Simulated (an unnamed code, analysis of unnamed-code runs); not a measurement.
# Al2ZnS4 (Fd-3m):Al_S, thermodynamic levels from a 56-atom cell

Charge states of Al_S in Al2ZnS4 (Fd-3m), set against the band edges. Model: a cell of 56 host atoms with 1 S taken out and 1 Al put in.

Main program and level: unnamed code; place-levels on PBEsol runs: charge-transition levels and formation energies with image-charge correction and potential alignment at the atomic sites; PAW set soft_1.

**1. Set-up**

The cell holds 56 atoms: 17 Al, 8 Zn and 31 S. Its edges and angles: a = 9.974 Å, b = 9.974 Å, c = 9.974 Å, α = 90.0°, β = 90.0°, γ = 90.0°. It derives from Al2ZnS4 (space group Fd-3m). Nearest the centre at fractional (0.384, 0.616, 0.616): Al26 at 0.00 Å, Zn18 at 2.32 Å, Al12 at 2.41 Å, Al1 at 2.41 Å, Al6 at 2.41 Å, S56 at 3.27 Å, S51 at 3.27 Å, S33 at 3.27 Å.

Known beforehand: the electronic dielectric constant, 6.54, and the static one, 11.03, from a response run on this crystal (DFPT, PBEsol) at that run's own cell.

The cell's shortest repeat is 10.0 Å.

**2. What was run first**

A transition level is the Fermi level at which two charge states cost the same, so each charge needs its own total energy, at its own relaxed structure.

Random displacements of about 0.05 Å break the site symmetry at the start, so that the relaxation can reach a distorted minimum if there is one. Forces are taken at the zone centre alone. The cell holds 1 electron more than the neutral one, with a uniform background that keeps it neutral on the whole.

The sampling was tested on the host first: at the k-points planned (1x1x1 Gamma-centred) its energy lies 0.037 eV an atom from the dense-mesh value, so the final energies take a denser sampling.

One of the inputs; charge, spin and start change from state to state.

File qm1.relax_smeared/input.yaml:

```yaml
crystal:
  lattice:
    - [9.97351626, 0.0, 0.0]
    - [0.0, 9.97351626, 0.0]
    - [0.0, 0.0, 9.97351626]
  atoms:
    - { symbol: Al, position: [0.375, 0.375, 0.625] }
    - { symbol: Al, position: [0.375, 0.875, 0.125] }
[... 3 atom lines left out ...]
    - { symbol: Al, position: [0.375, 0.625, 0.375] }
[... 5 atom lines left out ...]
    - { symbol: Al, position: [0.625, 0.625, 0.625] }
[... 2 atom lines left out ...]
    - { symbol: Al, position: [0.625, 0.375, 0.375] }
[... 2 atom lines left out ...]
    - { symbol: Zn, position: [0.25, 0.75, 0.75] }
[... 4 atom lines left out ...]
    - { symbol: Zn, position: [0.5, 0.0, 0.5] }
    - { symbol: Zn, position: [0.5, 0.5, 0.0] }
[... 1 atom line left out ...]
    - { symbol: Al, position: [0.38407402, 0.61592598, 0.61592598] }
[... 2 atom lines left out ...]
    - { symbol: S, position: [0.36592598, 0.36592598, 0.86592598] }
    - { symbol: S, position: [0.36592598, 0.86592598, 0.36592598] }
[... 2 atom lines left out ...]
    - { symbol: S, position: [0.38407402, 0.38407402, 0.38407402] }
    - { symbol: S, position: [0.38407402, 0.88407402, 0.88407402] }
[... 6 atom lines left out ...]
    - { symbol: S, position: [0.13407402, 0.36592598, 0.63407402] }
[... 2 atom lines left out ...]
    - { symbol: S, position: [0.63407402, 0.86592598, 0.63407402] }
[... 1 atom line left out ...]
    - { symbol: S, position: [0.13407402, 0.63407402, 0.36592598] }
[... 1 atom line left out ...]
    - { symbol: S, position: [0.63407402, 0.63407402, 0.86592598] }
[... 1 atom line left out ...]
    - { symbol: S, position: [0.11592598, 0.88407402, 0.61592598] }
    - { symbol: S, position: [0.61592598, 0.38407402, 0.61592598] }
[... 2 atom lines left out ...]
    - { symbol: S, position: [0.11592598, 0.61592598, 0.88407402] }
[... 1 atom line left out ...]
    - { symbol: S, position: [0.61592598, 0.61592598, 0.38407402] }
  host:
    repeats: [1, 1, 1]
    atoms:
      - { symbol: Al, position: [0.375, 0.375, 0.625] }
      - { symbol: Al, position: [0.375, 0.875, 0.125] }
      # ... 54 more atoms of the perfect host
total_charge: -1
basis:
  ecutwfc: 420
  xc_grid: 2
hamiltonian:
  xc: pbesol
  pseudopotentials: { kind: paw, paw: { folder: soft_1 }, xc_functional: pbe }
kpoints:
  mp_grid: { grid: [1, 1, 1] }
scf:
  occupations: { method: fermi_dirac, width: 0.01 }
  max_iter: 100
output:
  forces: true
  charged_corrections:
    epsilon: 6.54
    static_epsilon: 11.03
    defect_position: [0.384074, 0.615926, 0.615926]
relax:
  f_tol: 0.01
  max_steps: 80
  random_displacement: { amplitude: 0.05, seed: 661 }
checkpoint:
  write: "../qm1.relax_smeared.run"
  compress: false
  write_wavefunctions: true
  write_every: 100000
```

Command:

```sh
$ dft run input.yaml --threads 4 --pin off --max-ram 7536MiB --backend cpu --events-out ev --progress --plain --runs-dir out
```

Defect states can disperse in a cell of this size, so the energy is taken again at a 2×2×2 shifted mesh, on the relaxed structure.

The run of this state that the levels use, under PBEsol:

File qm1.point/input.yaml:

```yaml
crystal:
  checkpoint: "../qm1.relax_smeared.run"
  host: checkpoint
total_charge: -1
basis:
  ecutwfc: 420
  xc_grid: 2
hamiltonian:
  xc: pbesol
  pseudopotentials: { kind: paw, paw: { folder: soft_1 }, xc_functional: pbe }
kpoints:
  mp_grid: { grid: [2, 2, 2], shift: [0.5, 0.5, 0.5] }
scf:
  occupations: { method: fermi_dirac, width: 0.01 }
  max_iter: 100
output:
  forces: true
  eigenvalues: true
  charged_corrections:
    epsilon: 6.54
    static_epsilon: 11.03
    defect_position: [0.384074, 0.615926, 0.615926]
  eigenstates: { localisation: true }
  populations: true
  band_densities: [{ bands: [v1, v1] }, { bands: [c1, c1] }]
  write_density: true
  write_potential: true
  volumetric_format: npy
checkpoint:
  read: "../qm1.relax_smeared.run"
  write: "../qm1.point.run"
  compress: false
  write_wavefunctions: false
  write_every: 100000
```

Relaxations under PBEsol at the zone centre alone; times on 4 threads of Arm Neoverse V1, shared host:

```csv
charge,moment (μB),occupations,outcome,steps,largest displacement against the far atoms (Å),time
−1,0,fermi-dirac,converged,21,1.22,1.7 min
0,1,fermi-dirac,converged,14,1.23,2.6 min
−1,2,fermi-dirac,converged,6,0.17,73 s
```

Single points under PBEsol at a 2×2×2 shifted mesh; times on 4 threads of Arm Neoverse V1, shared host:

```csv
charge,moment (μB),occupations,outcome,time
−1,0,fermi-dirac,converged,77 s
0,1,fermi-dirac,converged,2.7 min
−1,2,fermi-dirac,converged,2.9 min
```

Distances (Å) from Al26 to the nearest atoms after relaxation with PBEsol:

```csv
charge,moment (μB),1.,2.,3.,4.,5.,6.
−1,0,Zn 2.44,Al 2.52,Al 2.53,S 2.53,S 2.54,S 3.08
−1,2,Zn 2.33,Al 2.60,Al 2.60,Al 2.60,S 3.51,S 3.51
0,1,Zn 2.41,S 2.51,S 2.51,Al 2.59,Al 2.59,Zn 3.16
```

**3. place-levels, PBEsol**

A charged cell interacts with its images and the background, and its potential has another zero than the host's. place-levels removes the first by a point-charge model, screened by the static dielectric constant since the ions have relaxed around the charge, and the second by comparing potentials at atoms far from the defect.

The host is a run of the defect-free crystal in the same cutoffs, grids and k-points, so that basis and sampling errors cancel in part in the differences. Its band edges come from a run of the primitive cell that searches the zone for them. Chemical potentials are energies per atom of S (S12 rings, Pnnm, not the stable S8 form) and Al (fcc), run with the same functional and cutoff.

File levels.point.yaml:

```yaml
host:
  run: host.point.run
  levels_from: { run: edges.point.run }
states: [qm1.point.run, q0_M1.point.run, qm1_M2.point.run]
geometry_from:
  qm1.point.run: qm1.relax_smeared.run
  q0_M1.point.run: q0_M1.relax_smeared.run
  qm1_M2.point.run: qm1_M2.relax_smeared.run
  host.point.run: host.relax.run
chemical_potentials:
  S:
    energy: -884.879195
    dataset: "<sha256 of the dataset>"
  Al:
    energy: -524.554572
    dataset: <sha256 of the dataset>
epsilon: 6.54
static_epsilon: 11.03
vertical:
  - { from: qm1.point.run, to: qm1.point_neutral.run }
  - { from: qm1_M2.point.run, to: qm1_M2.point_neutral.run }
```

Command:

```sh
$ dft place-levels levels.point.yaml -- --threads 4 --pin off --max-ram 7536MiB
```

Numbers of over 12 decimals in the logs are rounded to 6 here.

Output:

```text
[... repeated set-up lines and file paths are left out, and long positions are rounded to six places ...]
(0/-1) 1.880 eV above the valence edge, 0.493 eV under the conduction edge
formation energy of charge 0: +5.846 eV with the Fermi level at the valence edge
formation energy of charge -1: +7.726 eV with the Fermi level at the valence edge
vertical -1 to 0: no energy, since no alignment is typed
  the change from vertical[0].from (qm1.point.run) to vertical[0].to (qm1.point_neutral.run): by its spins about the atoms it stands at 0.498 0.659 0.502, with an rms radius of about 3.1 Å (1.9 1.7 1.9 Å across the planes of the cell's vectors); [...]
vertical -1 to 0: no energy, since no alignment is typed
  the change from vertical[1].from (qm1_M2.point.run) to vertical[1].to (qm1_M2.point_neutral.run): by its potential at epsilon 6.54 it stands at 0.424 0.575 0.577, with an rms radius of about 3.0 Å (1.8 1.8 1.8 Å across the planes of the cell's vectors); [...]
  edges by pbesol of host.levels_from (edges.point.run), its mesh sampled to repeats of 35.26 Å (the valence edge +0.101 eV and the conduction edge -0.305 eV from those of the host's own run), gap 2.373 eV; the host is sampled to repeats of 28.21 Å
  the defect's cells are sampled to repeats of 28.21 Å, like sampling
  charge 0: +0.000 eV for its dipole among its images, +0.000 omitted
  charge -1: -62642.2654 eV with its correction of +0.192 eV, at epsilon 11.03, aligned at sites: -0.0064 eV, mean over 29 atomic sites at or beyond 4.99 Å from the host's site at [0.3842, 0.6158, 0.6158] by the defect at [0.3841, 0.6159, 0.6159], with [...]
  charge -1: states[0] (qm1.point.run) stands 0.711 eV higher, with a moment of 0.00 μB against 2.00
  of states[2] (qm1_M2.point.run): how wide its charge is, is not read beside other atoms or cores, and a band state would take no correction. [...]
  of states[0] (qm1.point.run): it parts from the run at its places by a charge that spreads by about 1.9 Å along one vector (1.7 Å or more is wide), by the spins about the atoms, where the cell does not tell a trapped carrier from a band state. [...]
  of vertical[0].from (qm1.point.run): its displacements don't fall off away from the defect: farther atoms stand 0.052 Å off the host's places. [...]
  of vertical[0].to (qm1.point_neutral.run): its displacements don't fall off away from the defect: farther atoms stand 0.052 Å off the host's places. [...]
  of vertical[1].from (qm1_M2.point.run): it parts from the run at its places by a charge that spreads by about 1.8 Å along one vector (1.7 Å or more is wide), by its potential at epsilon 6.54, taken for that of held ions (one typed too small widens it), [...]
  vertical[1].to (qm1_M2.point_neutral.run): levels filled in part (TS 0.006 eV): its energy is of no whole electron's
```

The job ended after 0.4 s (4 threads of Arm Neoverse V1, shared host).

Levels between the charges placed, in eV above the valence top:

```csv
,gap (eV),(0/−1)
PBEsol,2.37,1.88
```

Corrections by state:

```csv
charge,moment (μB),image terms and alignment (eV),band filling (eV),ε used,"over the lowest of its charge, as the program ranks them, band filling apart (eV)"
0,1.0,0.000,-,-,0.000
−1,2.0,0.192,-,11.03,0.000
−1,0.0,0.192,-,11.03,0.711
```

The charged structures listed were also run neutral, and place-levels reads from each pair, by the potential or the spins, how wide the charge is by which they differ; that can be the carrier of either run.

```csv
charge,rms radius (Å),spread where it is widest against the cell (Å),wide from (Å),reading
−1,3.0,1.76,1.73,wide
```

The neutral runs of these pairs need not share the spin of the lowest neutral state, and very wide values only mean spread over the cell.

From the program's caveats on the states, each cut to its opening words:

- charge −1 (2 μB): how wide its charge is, is not read beside other atoms or cores, and a band state would take no correction
- charge −1 (2 μB): the host's ions (past the first shell or, of a walk that freed a part, those that it held) aren't shown at rest: they stand up to 0.139 Å off their sites, 1.91 [...]
- charge −1: it parts from the run at its places by a charge that spreads by about 1.9 Å along one vector (1.7 Å or more is wide), by the spins about the atoms, where the [...]
- charge −1: the host's ions (past the first shell or, of a walk that freed a part, those that it held) aren't shown at rest: they stand up to 0.276 Å off their sites, 2.60 [...]
- charge −1: its sublattices stand up to 0.0691 Å off the host's, which by the two runs' forces adds about +0.01 eV to its energy against the host's, and moves the band [...]
- charge −1: its displacements don't fall off away from the defect: farther atoms stand 0.052 Å off the host's places

Chemical potentials of the elements' reference phases, run alike. Formation energies (elemental references), with the Fermi level at the valence top and at the conduction bottom (gap 2.37 eV):

```csv
charge,at valence top (eV),at conduction bottom (eV),correction included (eV)
0,5.85,5.85,0.00
−1,7.73,5.35,0.19
```

```json
{"Fermi level (eV)": "0.00", "lowest formation energy (eV)": "5.85"}
{"Fermi level (eV)": "0.22", "lowest formation energy (eV)": "5.85"}
{"Fermi level (eV)": "0.43", "lowest formation energy (eV)": "5.85"}
{"Fermi level (eV)": "0.65", "lowest formation energy (eV)": "5.85"}
{"Fermi level (eV)": "0.86", "lowest formation energy (eV)": "5.85"}
{"Fermi level (eV)": "1.08", "lowest formation energy (eV)": "5.85"}
{"Fermi level (eV)": "1.30", "lowest formation energy (eV)": "5.85"}
{"Fermi level (eV)": "1.51", "lowest formation energy (eV)": "5.85"}
{"Fermi level (eV)": "1.73", "lowest formation energy (eV)": "5.85"}
{"Fermi level (eV)": "1.94", "lowest formation energy (eV)": "5.78"}
{"Fermi level (eV)": "2.16", "lowest formation energy (eV)": "5.57"}
{"Fermi level (eV)": "2.37", "lowest formation energy (eV)": "5.35"}
```

**4. Effect of the sampling**

The relaxations' own energies give the levels at their sampling, for comparison.

File levels.relax_mesh.yaml:

```yaml
host:
  run: host.relax.run
  levels_from: { run: edges.relax.run }
states: [qm1.relax_smeared.run, q0_M1.relax_smeared.run, qm1_M2.relax_smeared.run]
chemical_potentials:
  S:
    energy: -884.879195
    dataset: "<sha256 of the dataset>"
  Al:
    energy: -524.554572
    dataset: <sha256 of the dataset>
```

Command:

```sh
$ dft place-levels levels.relax_mesh.yaml -- --threads 4 --pin off --max-ram 7536MiB
```

Output:

```text
(0/-1) 2.177 eV above the valence edge, 0.196 eV under the conduction edge
formation energy of charge 0: +5.029 eV with the Fermi level at the valence edge
formation energy of charge -1: +7.206 eV with the Fermi level at the valence edge
  edges by pbesol of host.levels_from (edges.relax.run), its mesh sampled to repeats of 35.26 Å (the valence edge -0.002 eV and the conduction edge -0.007 eV from those of the host's own run), gap 2.373 eV; the host is sampled to repeats of 9.97 Å
[... the lines on each state left out ...]
```

Wall time 0.15 s (4 threads).

Levels between neighbouring charges, in eV above the valence top:

```csv
,gap (eV),(0/−1)
the zone centre alone,2.37,2.18
a 2×2×2 shifted mesh,2.37,1.88
```

Going from the zone centre alone to a 2×2×2 shifted mesh moves the levels that carry no band-filling term by up to 0.30 eV and formation energies against the elements by up to 0.82 eV.

**5. What a wrong or other choice does**

A choice is tested by changing it alone.

levels.try0.yaml is levels.point.yaml with these lines changed:

```diff
-epsilon: 6.54
-static_epsilon: 11.03
+epsilon: 8.7
+static_epsilon: 14.67
```

Command:

```sh
$ dft place-levels levels.try0.yaml -- --threads 4 --pin off --max-ram 7536MiB
```

Output:

```text
(0/-1) 1.851 eV above the valence edge, 0.522 eV under the conduction edge
formation energy of charge 0: +5.846 eV with the Fermi level at the valence edge
formation energy of charge -1: +7.697 eV with the Fermi level at the valence edge
vertical -1 to 0: no energy, since no alignment is typed
vertical -1 to 0: no energy, since no alignment is typed
[...]
[... the lines on each state left out ...]
```

Run time: 0.39 s. Hardware: 4 threads of Arm Neoverse V1, shared host.

The change: dielectric constants a third too high.

Levels in eV above the valence top; the changed ones are not the defect's:

```csv
,gap (eV),(0/−1)
changed,2.37,1.85
as set up,2.37,1.88
```

The largest shift is 0.03 eV.

**6. Outcome**

- gap of the host: 2.37 eV (PBEsol)
- level (0/minus 1): 1.88 eV above the valence top
- lowest of the charges placed, just above the valence top (0.02 eV): 0
- lowest of the charges placed, just below the conduction bottom (0.02 eV): −1
- lowest formation energy at mid-gap of the charges run, elemental references: 5.85 eV
- standing of these levels: doubtful, see below

**Reading.** Of the charges placed (−1 and 0), the lowest changes at 1.88 eV (0/−1) above the valence top, in a gap of 2.37 eV. A neutral run at a charged structure lies 0.16 eV below the neutral state placed. Unless it holds a band carrier, charge 0 isn't at its lowest here, and with that energy the steps would read (0/−1) 2.04 eV, which can change which charges are lowest. Charges above 0 and below −1 were not placed, so these runs say nothing of levels that involve them. States placed: 0 at 1 μB; −1 at 2 μB and 0 μB. Other spin states or structures, where not listed, weren't placed. At charge −1 and 0 the atom put in ends up to 1.2 Å from its starting place, so the name tells the start alone and the levels can join different sites. Going from the zone centre alone to a 2×2×2 shifted mesh moves the levels that carry no band-filling term by up to 0.30 eV and formation energies against the elements by up to 0.82 eV. What this leaves open: PBEsol makes the gap too small and tends to spread out bound carriers; force components of up to 0.76 eV/Å remain in a run at the final settings.

[Logs are printed without paths, hosts, clocks, repeated set-up lines and the standing remarks that a program may print on its own settings, such as how far it seeks lower states.]

[Hosts, paths, dates, database ids (printed as entryN), source tags and the programs' standing remarks are cut or masked in the printed files.]

[Where a table of states has a column of steps, it counts the stored structures, which are thinned; the runs took as many ionic steps or more.]

[A defect's name tells the site on which it was built; relaxed atoms can leave that site.]

[For some hosts the program warned that the k-mesh of the response run may be too coarse for force constants and the static dielectric constant; such warnings are not shown here.]
